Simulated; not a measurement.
## CdSe (P6_3mc): Se_Cd, q = −2

One charge state (−2) of a antisite in CdSe (P6_3mc), run in a cell of 72 host atoms with 1 Cd taken out and 1 Se put in.

Calculated with an electronic-structure code; plane-wave PAW DFT, r2SCAN and PBEsol; relaxation and single points of a defect supercell at fixed charge in a uniform background.

### Step 1. Set-up

The cell holds 72 atoms: 35 Cd and 37 Se. Its edges and angles: a = 13.023 Å, b = 13.023 Å, c = 14.159 Å, α = 90.0°, β = 90.0°, γ = 120.0°. It derives from CdSe (space group P6_3mc). Nearest the centre at fractional (0.444, 0.556, 0.500): Se37 at 0.00 Å, Se12 at 2.66 Å, Se44 at 2.66 Å, Se36 at 2.66 Å, Se39 at 2.66 Å, Cd14 at 4.34 Å, Cd46 at 4.34 Å, Cd10 at 4.34 Å. The cell carries charge −2.

Structure file:

```xyz
72
Lattice="13.0227 0.0000 0.0000 -6.5113 11.2780 0.0000 0.0000 0.0000 14.1593" Properties=species:S:1:pos:R:3 pbc="T T T"
Cd    0.0000    2.5062    0.0004
Cd    2.1704    1.2531    3.5402
Se    0.0000    2.5062    2.6615
Se    2.1704    1.2531    6.2014
Cd    0.0000    2.5062    7.0801
Cd    2.1704    1.2531   10.6199
Se    0.0000    2.5062    9.7412
Se    2.1704    1.2531   13.2810
Cd   -2.1704    6.2655    0.0004
Cd    0.0000    5.0124    3.5402
Se   -2.1704    6.2655    2.6615
Se    0.0000    5.0124    6.2014
Cd   -2.1704    6.2655    7.0801
Cd    0.0000    5.0124   10.6199
Se   -2.1704    6.2655    9.7412
Se    0.0000    5.0124   13.2810
Cd   -4.3409   10.0249    0.0004
Cd   -2.1704    8.7718    3.5402
Se   -4.3409   10.0249    2.6615
Se   -2.1704    8.7718    6.2014
Cd   -4.3409   10.0249    7.0801
Cd   -2.1704    8.7718   10.6199
Se   -4.3409   10.0249    9.7412
Se   -2.1704    8.7718   13.2810
Cd    4.3409    2.5062    0.0004
Cd    6.5113    1.2531    3.5402
Se    4.3409    2.5062    2.6615
Se    6.5113    1.2531    6.2014
Cd    4.3409    2.5062    7.0801
Cd    6.5113    1.2531   10.6199
Se    4.3409    2.5062    9.7412
Se    6.5113    1.2531   13.2810
Cd    2.1704    6.2655    0.0004
Cd    4.3409    5.0124    3.5402
Se    2.1704    6.2655    2.6615
Se    4.3409    5.0124    6.2014
Se    2.1704    6.2655    7.0801
Cd    4.3409    5.0124   10.6199
Se    2.1704    6.2655    9.7412
Se    4.3409    5.0124   13.2810
Cd    0.0000   10.0249    0.0004
Cd    2.1704    8.7718    3.5402
Se    0.0000   10.0249    2.6615
Se    2.1704    8.7718    6.2014
Cd    0.0000   10.0249    7.0801
Cd    2.1704    8.7718   10.6199
Se    0.0000   10.0249    9.7412
Se    2.1704    8.7718   13.2810
Cd    8.6818    2.5062    0.0004
Cd   10.8522    1.2531    3.5402
Se    8.6818    2.5062    2.6615
Se   10.8522    1.2531    6.2014
Cd    8.6818    2.5062    7.0801
Cd   10.8522    1.2531   10.6199
Se    8.6818    2.5062    9.7412
Se   10.8522    1.2531   13.2810
Cd    6.5113    6.2655    0.0004
Cd    8.6818    5.0124    3.5402
Se    6.5113    6.2655    2.6615
Se    8.6818    5.0124    6.2014
Cd    6.5113    6.2655    7.0801
Cd    8.6818    5.0124   10.6199
Se    6.5113    6.2655    9.7412
Se    8.6818    5.0124   13.2810
Cd    4.3409   10.0249    0.0004
Cd    6.5113    8.7718    3.5402
Se    4.3409   10.0249    2.6615
Se    6.5113    8.7718    6.2014
Cd    4.3409   10.0249    7.0801
Cd    6.5113    8.7718   10.6199
Se    4.3409   10.0249    9.7412
Se    6.5113    8.7718   13.2810
```

The host's dielectric constants go in as inputs: (8.02, 8.02, 8.09) for the electrons alone, (11.43, 11.43, 12.09) with the ions, computed on the host (DFPT, PBEsol, on the r2SCAN cell), and a cell off the functional's own equilibrium shifts the ionic part.

The cell's shortest repeat is 13.0 Å.

### Step 2. Relaxation, r2SCAN

Each atom starts 0.05 Å or so off its site in a random direction: a symmetric start keeps its symmetry, and would miss off-centre moves and Jahn–Teller distortions. Forces are taken at one point at (¼, ¼, ¼). The cell holds 2 electrons more than the neutral one, with a uniform background that keeps it neutral on the whole.

File qm2.relax/input.yaml:

```yaml
crystal:
  lattice:
    - [4.34089839, 0.0, 0.0]
    - [-2.17044919, 3.75932828, 0.0]
    - [0.0, 0.0, 7.07966347]
  atoms:
    - { symbol: Cd, position: [0.33333333, 0.66666667, 5.722e-05] }
    - { symbol: Cd, position: [0.66666667, 0.33333333, 0.50005722] }
    - { symbol: Se, position: [0.33333333, 0.66666667, 0.37594278] }
    - { symbol: Se, position: [0.66666667, 0.33333333, 0.87594278] }
  supercell: [3, 3, 2]
  defects: [{ substitution: { at: 36, symbol: Se } }]
total_charge: -2
basis:
  ecutwfc: 500
  xc_grid: 2
hamiltonian:
  xc: r2scan
  pseudopotentials: { kind: paw, paw: { folder: soft_1 } }
kpoints:
  mp_grid: { grid: [1, 1, 1], shift: [0.25, 0.25, 0.25] }
scf:
  occupations: { method: fixed }
  max_iter: 100
output:
  forces: true
  charged_corrections:
    epsilon: [8.02, 8.02, 8.09]
    static_epsilon: [11.43, 11.43, 12.09]
relax:
  f_tol: 0.02
  max_steps: 80
  random_displacement: { amplitude: 0.05, seed: 1964 }
checkpoint:
  write: "../qm2.relax.run"
  compress: false
  write_wavefunctions: true
  write_every: 100000
```

The run is started by

```bash
dft run input.yaml --threads 32 --pin off --max-ram 56524MiB --backend cuda --events-out ev --progress --plain --runs-dir out --max-vram 78GiB
```

Numbers of over 12 decimals in the logs are rounded to 6 here.

The program printed:

```text
[... repeated set-up lines and file paths are left out, and long positions are rounded to six places ...]
Engine: dft, aarch64-unknown-linux-gnu
Pseudopotentials: kind: paw
Pseudopotential: Cd, paw, valence charge 20, recommended cutoff 500 eV (meta_gga), soft_1/Cd.paw
Pseudopotential: Se, paw, valence charge 16, recommended cutoff 500 eV (meta_gga), soft_1/Se.paw
Functional definition: r2SCAN
  parameter k0 = 0.174
  parameter k1 = 0.065
  parameter a1 = 4.9479
  exchange = r2scan_x(k0 = k0, k1 = k1, a1 = a1)
  correlation = r2scan_c
[...]
Crystal: 72 atoms, lattice volume = 2079.577 Å³
Basis set: ecut = 500 eV, 52785 PW (Γ), exchange–correlation on 192×192×216 points (8 copies of the dense FFT grid, shifted against one another)
Bands: 777, of which v1, the nominal top of the filled ones, is band 647 counted from 1 (646 counted from 0)
Symmetry: 1 space group operations
k-points: 1
Non-local potential: Cd, projectors of the file, l = 0: 3, l = 1: 2, l = 2: 2, l = 3: 1
Non-local potential: Se, projectors of the file, l = 0: 2, l = 1: 2, l = 2: 3, l = 3: 1
PAW form: soft (Blöchl's): semilocal exchange-correlation on the pseudo side does not see the compensation charge
PAW frozen core: Cd, regenerated for the run's functional (the file was generated under x = pbe(κ = 0.804, μ = 0.219515), c = pbe(β = 0.066725))
PAW frozen core: Se, regenerated for the run's functional (the file was generated under x = pbe(κ = 0.804, μ = 0.219515), c = pbe(β = 0.066725))
PAW one-centre angular grid: Cd, 590 points (default); XC on 160 Gauss nodes
PAW one-centre angular grid: Se, 590 points (default); XC on 160 Gauss nodes
Initial density: superposition of atomic densities (chi_scale 0.1, normalization cell, long waves kept (reshape's long-wave potential 0.48 eV rms))
Initial wavefunctions: pseudopotential atomic-orbital guess
[...]
Functional: x = r2scan, c = r2scan; τ floored in thin density (d = 2e-4 eV/Å³)
SCF iter   1: F=—  HF=-492134.856061 eV  |F-HF|=—  |Δ(HF+E_count)|=         —  Δρ=5.21e-2  dr2=1.08e2  dr2_τ=2.65e-1  ethr=3.10e-3  ⟨swp⟩=5.0  Hψ=2127  notcnv=0  defer=126
preconditioner: auto → Resta (q_TF=auto, 2.521 Å⁻¹)  ε∞=3.5  [insulator: Δε(μ)=0.167 eV  Ē_g=13.050 eV  n_scr=562 (ndim 8)  ℏωp=20.7 eV  f_vac=0.172  ε∞_Penn≈3.5]
SCF iter   2: F=—  HF=-492116.497008 eV  |F-HF|=—  |Δ(HF+E_count)|=    1.84e1  Δρ=2.41e-2  dr2=1.93e1  dr2_τ=8.18e-1  ethr=3.10e-3  ⟨swp⟩=4.0  Hψ=1379  notcnv=0  defer=128
[...]
SCF iter  21: F=-492113.349057 eV  HF=-492113.349060 eV  |F-HF|=2.94e-6  |Δ(HF+E_count)|=   2.25e-7  Δρ=1.10e-5  dr2=4.51e-6  dr2_τ=6.34e-8  ethr=7.73e-10  ⟨swp⟩=2.0  Hψ=2080  notcnv=0
SCF 1 converged in 21 iterations: F = -492113.349057 eV  dr2 = 4.51e-6
  greatest PAW one-centre occupation: 1.002 electrons in one spin orbital (limit 2), on the Cd atom at site 37 (counted from 0), in its partial waves of l = 0
relax step   1: F+E_penalty+E_count = -492113.34905673 eV  Δ(F+E_penalty+E_count) = +0.000e0 eV  max|allowed force component| = 1.294e0 eV/Å  Δτ_max = 0.0000 Å  (21 SCF iters, dr2 threshold 1.00e-5 eV, accepted)
[... the SCF cycles and remarks between the steps are left out from here to the last step ...]
relax step   2: F+E_penalty+E_count = -492114.60017319 eV  Δ(F+E_penalty+E_count) = -1.251e0 eV  max|allowed force component| = 2.493e0 eV/Å  Δτ_max = 0.1949 Å  (8 SCF iters, dr2 threshold 1.00e-4 eV, accepted)
relax step   3: F+E_penalty+E_count = -492115.15923039 eV  Δ(F+E_penalty+E_count) = -5.591e-1 eV  max|allowed force component| = 2.081e0 eV/Å  Δτ_max = 0.1952 Å  (7 SCF iters, dr2 threshold 1.00e-4 eV, accepted)
relax step   4: F+E_penalty+E_count = -492115.59282206 eV  Δ(F+E_penalty+E_count) = -4.336e-1 eV  max|allowed force component| = 1.272e0 eV/Å  Δτ_max = 0.1943 Å  (7 SCF iters, dr2 threshold 1.00e-4 eV, accepted)
relax step   6: F+E_penalty+E_count = -492116.31037114 eV  Δ(F+E_penalty+E_count) = -3.417e-1 eV  max|allowed force component| = 9.613e-1 eV/Å  Δτ_max = 0.1947 Å  (6 SCF iters, dr2 threshold 1.00e-4 eV, accepted)
relax step   9: F+E_penalty+E_count = -492117.10693117 eV  Δ(F+E_penalty+E_count) = -2.042e-1 eV  max|allowed force component| = 2.301e-1 eV/Å  Δτ_max = 0.2000 Å  (6 SCF iters, dr2 threshold 1.00e-4 eV, accepted)
relax step  12: F+E_penalty+E_count = -492117.18655356 eV  Δ(F+E_penalty+E_count) = -1.420e-2 eV  max|allowed force component| = 1.545e-1 eV/Å  Δτ_max = 0.1171 Å  (7 SCF iters, dr2 threshold 6.26e-6 eV, accepted)
relax step  15: F+E_penalty+E_count = -492117.23571106 eV  Δ(F+E_penalty+E_count) = -4.493e-3 eV  max|allowed force component| = 6.773e-2 eV/Å  Δτ_max = 0.0488 Å  (6 SCF iters, dr2 threshold 6.53e-6 eV, accepted)
[...]
SCF 17 converged in 8 iterations: F = -492117.238991 eV  dr2 = 1.41e-8
[...]
relax step  18: F+E_penalty+E_count = -492117.23951698 eV  Δ(F+E_penalty+E_count) = -5.256e-4 eV  max|allowed force component| = 8.981e-3 eV/Å  Δτ_max = 0.0143 Å  (7 SCF iters, accepted)
[...]
- { symbol: Se, position: [0.218660, 0.440515, 0.937080] }
    - { symbol: Cd, position: [0.110160, 0.887524, 0.003986] }
    - { symbol: Cd, position: [0.222879, 0.772769, 0.251200] }
    - { symbol: Se, position: [0.108972, 0.884233, 0.191562] }
    - { symbol: Se, position: [0.219146, 0.772190, 0.439276] }
    - { symbol: Cd, position: [0.109170, 0.887354, 0.497108] }
    - { symbol: Cd, position: [0.220127, 0.774529, 0.747201] }
    - { symbol: Se, position: [0.112970, 0.889899, 0.686639] }
    - { symbol: Se, position: [0.215045, 0.772263, 0.935998] }
    - { symbol: Cd, position: [0.442412, 0.221161, 0.004060] }
    - { symbol: Cd, position: [0.548912, 0.097512, 0.258052] }
    - { symbol: Se, position: [0.443303, 0.215439, 0.191385] }
    - { symbol: Se, position: [0.546932, 0.108918, 0.445277] }
    - { symbol: Cd, position: [0.449280, 0.236234, 0.496383] }
    - { symbol: Cd, position: [0.557559, 0.116690, 0.749086] }
    - { symbol: Se, position: [0.444974, 0.224795, 0.687627] }
    - { symbol: Se, position: [0.556821, 0.114686, 0.937675] }
    - { symbol: Cd, position: [0.441964, 0.552267, -0.005212] }
    - { symbol: Cd, position: [0.554768, 0.435969, 0.261304] }
    - { symbol: Se, position: [0.433396, 0.533492, 0.182043] }
    - { symbol: Se, position: [0.545718, 0.454731, 0.442838] }
    - { symbol: Se, position: [0.530828, 0.718363, 0.512112] }
    - { symbol: Cd, position: [0.555824, 0.447749, 0.748981] }
    - { symbol: Se, position: [0.446848, 0.554507, 0.684353] }
    - { symbol: Se, position: [0.555721, 0.441450, 0.938279] }
    - { symbol: Cd, position: [0.439746, 0.889630, -0.010834] }
    - { symbol: Cd, position: [0.543740, 0.757261, 0.219509] }
    - { symbol: Se, position: [0.437248, 0.885176, 0.175694] }
    - { symbol: Se, position: [0.590096, 0.862861, 0.381009] }
    - { symbol: Cd, position: [0.438943, 0.877272, 0.507258] }
    - { symbol: Cd, position: [0.554784, 0.772214, 0.745519] }
    - { symbol: Se, position: [0.445075, 0.892454, 0.696194] }
    - { symbol: Se, position: [0.553818, 0.776479, 0.937457] }
    - { symbol: Cd, position: [0.775490, 0.219231, 0.006816] }
    - { symbol: Cd, position: [0.879801, 0.093990, 0.259000] }
    - { symbol: Se, position: [0.773054, 0.211959, 0.194513] }
    - { symbol: Se, position: [0.889312, 0.102399, 0.446717] }
    - { symbol: Cd, position: [0.773025, 0.213627, 0.495616] }
    - { symbol: Cd, position: [0.896093, 0.118318, 0.751552] }
    - { symbol: Se, position: [0.778701, 0.221555, 0.686505] }
    - { symbol: Se, position: [0.890416, 0.114136, 0.939818] }
    - { symbol: Cd, position: [0.775955, 0.551492, 0.003015] }
    - { symbol: Cd, position: [0.886693, 0.436700, 0.253101] }
    - { symbol: Se, position: [0.775168, 0.548257, 0.190497] }
    - { symbol: Se, position: [0.886818, 0.439539, 0.440376] }
    - { symbol: Cd, position: [0.764889, 0.544874, 0.494858] }
    - { symbol: Cd, position: [0.889689, 0.442836, 0.749531] }
    - { symbol: Se, position: [0.778596, 0.553034, 0.686246] }
    - { symbol: Se, position: [0.886680, 0.439858, 0.939408] }
    - { symbol: Cd, position: [0.779972, 0.888412, -0.009732] }
    - { symbol: Cd, position: [0.884424, 0.771982, 0.251127] }
    - { symbol: Se, position: [0.778184, 0.881738, 0.177263] }
    - { symbol: Se, position: [0.885159, 0.773045, 0.439325] }
    - { symbol: Cd, position: [0.766867, 0.872970, 0.513421] }
    - { symbol: Cd, position: [0.891997, 0.773394, 0.749534] }
    - { symbol: Se, position: [0.785571, 0.893265, 0.702300] }
    - { symbol: Se, position: [0.889854, 0.772234, 0.938118] }
```

The job ended after 27 s (1 × NVIDIA GB200 with 32 threads of Arm Neoverse V2, shared host; peak memory 3.8 GiB).

Relaxation path:

```
step  energy less that of the first step (eV)  largest force component (eV/Å)
   1                                   0.0000                          1.2939
   2                                  -1.2511                          2.4926
   3                                  -1.8102                          2.0809
   4                                  -2.2438                          1.2721
   5                                  -2.6196                          0.8882
   6                                  -2.9613                          0.9613
   7                                  -3.2769                          0.8806
   8                                  -3.5537                          0.6991
   9                                  -3.7579                          0.2301
  10                                  -3.7907                          0.1442
  11                                  -3.8233                          0.1262
  12                                  -3.8375                          0.1545
  13                                  -3.8722                          0.1055
  14                                  -3.8822                          0.1183
  15                                  -3.8867                          0.0677
  16                                  -3.8898                          0.0305
  17                                  -3.8899                          0.0250
  18                                  -3.8905                          0.0090
```

The atoms that moved most (Å, from the sites as typed, ahead of the random displacement, the mean shift of all atoms taken out):

```
atom      dx      dy      dz  length
Se37   0.063   1.834   0.171   1.843
Se44  -0.106   0.957  -0.806   1.256
Cd42  -0.022  -0.234  -0.432   0.492
Cd69  -0.040  -0.182   0.190   0.266
Se35  -0.002  -0.251  -0.084   0.265
Se36  -0.197   0.113   0.069   0.238
Cd50  -0.009  -0.196   0.127   0.234
Se12   0.190   0.090   0.078   0.225
```

The largest force component ends at 0.0090 eV/Å, within the tolerance of 0.02 eV/Å. The energy fell by 3.89 eV, counted from the randomly displaced start.

Neighbours of Se37 at the end:

```
atom  distance (Å)
Se44         2.476
Cd69         2.704
Cd45         2.863
Se39         3.060
Cd46         3.360
Se36         3.668
Se12         3.755
Se47         3.964
Se71         3.986
```

Among the bonds that opened: Se12–Se37 2.66 to 3.75 Å; Se36–Se37 2.66 to 3.67 Å.

### Step 3. Single point

The relaxed structure is kept and the sampling changed to a 2×2×2 shifted mesh. This run also reports how far each state near the gap is spread.

The sampling is now a 2×2×2 shifted mesh.

File qm2.point/input.yaml:

```yaml
crystal:
  checkpoint: "../qm2.relax.run"
  host: checkpoint
total_charge: -2
basis:
  ecutwfc: 500
  xc_grid: 2
hamiltonian:
  xc: r2scan
  pseudopotentials: { kind: paw, paw: { folder: soft_1 } }
kpoints:
  mp_grid: { grid: [2, 2, 2], shift: [0.5, 0.5, 0.5] }
scf:
  occupations: { method: fermi_dirac, width: 0.01 }
  max_iter: 100
output:
  forces: true
  eigenvalues: true
  charged_corrections:
    epsilon: [8.02, 8.02, 8.09]
    static_epsilon: [11.43, 11.43, 12.09]
    defect_position: [0.444444, 0.555556, 0.500029]
  eigenstates: { localisation: true }
  populations: true
  band_densities: [{ bands: [v1, v1] }, { bands: [c1, c1] }]
  write_density: true
  write_potential: true
  volumetric_format: npy
checkpoint:
  read: "../qm2.relax.run"
  write: "../qm2.point.run"
  compress: false
  write_wavefunctions: false
  write_every: 100000
```

The program printed:

```text
crystal.checkpoint: the structure is that of <dir>, a `relax` run, at its step 18: its result, under r2scan at a charge of -2 e; 72 atoms read, 0 with a starting moment; crystal.structure_sha256 for t [...]
[...]
Crystal: 72 atoms, lattice volume = 2079.577 Å³
Basis set: ecut = 500 eV, 52785 PW (Γ), exchange–correlation on 192×192×216 points (8 copies of the dense FFT grid, shifted against one another)
Bands: 777, of which v1, the nominal top of the filled ones, is band 647 counted from 1 (646 counted from 0)
[...]
SCF iter   2: F=—  HF=-492116.330994 eV  |F-HF|=—  |Δ(HF+E_count)|=   4.34e-3  Δρ=4.08e-4  dr2=3.62e-3  dr2_τ=4.83e-5  ethr=9.99e-7  ⟨swp⟩=2.0  Hψ=3511  notcnv=0
[...]
SCF iter   6: F=—  HF=-492116.349813 eV  |F-HF|=—  |Δ(HF+E_count)|=   1.28e-6  Δρ=3.86e-6  dr2=7.32e-7  dr2_τ=2.08e-8  ethr=2.36e-10  ⟨swp⟩=3.0  Hψ=5090  notcnv=0
SCF iter   7: F=-492116.349813 eV  HF=-492116.349813 eV  |F-HF|=9.78e-9  |Δ(HF+E_count)|=   1.14e-7  Δρ=1.36e-6  dr2=4.70e-8  dr2_τ=1.28e-9  ethr=7.73e-12  ⟨swp⟩=7.2  Hψ=19359  notcnv=0
SCF 1 converged in 7 iterations: F = -492116.349813 eV  dr2 = 4.70e-8
[...]
SCF converged after 7 iterations
[...]
--- Löwdin populations: 72 sites ---
[...]
spilling = 0.005012 (of n_electrons = 1294.000000)
--- Band densities, each state counted as filled ---
[...]
```

Wall time 12 s (1 × NVIDIA GB200 with 32 threads); peak memory 5.9 GiB; 2.4 min of CPU time.

Under r2SCAN at a 2×2×2 shifted mesh the largest force component on this structure is 0.06 eV/Å.

(Continued in part 2 of 2.)

[Logs are printed without paths, hosts, clocks, repeated set-up lines and the standing remarks that a program may print on its own settings, such as how far it seeks lower states.]

[Hosts, paths, dates, database ids (printed as entryN), source tags and the programs' standing remarks are cut or masked in the printed files.]

[A defect's name tells the site on which it was built; relaxed atoms can leave that site.]

[For some hosts the program warned that the k-mesh of the response run may be too coarse for force constants and the static dielectric constant; such warnings are not shown here.]
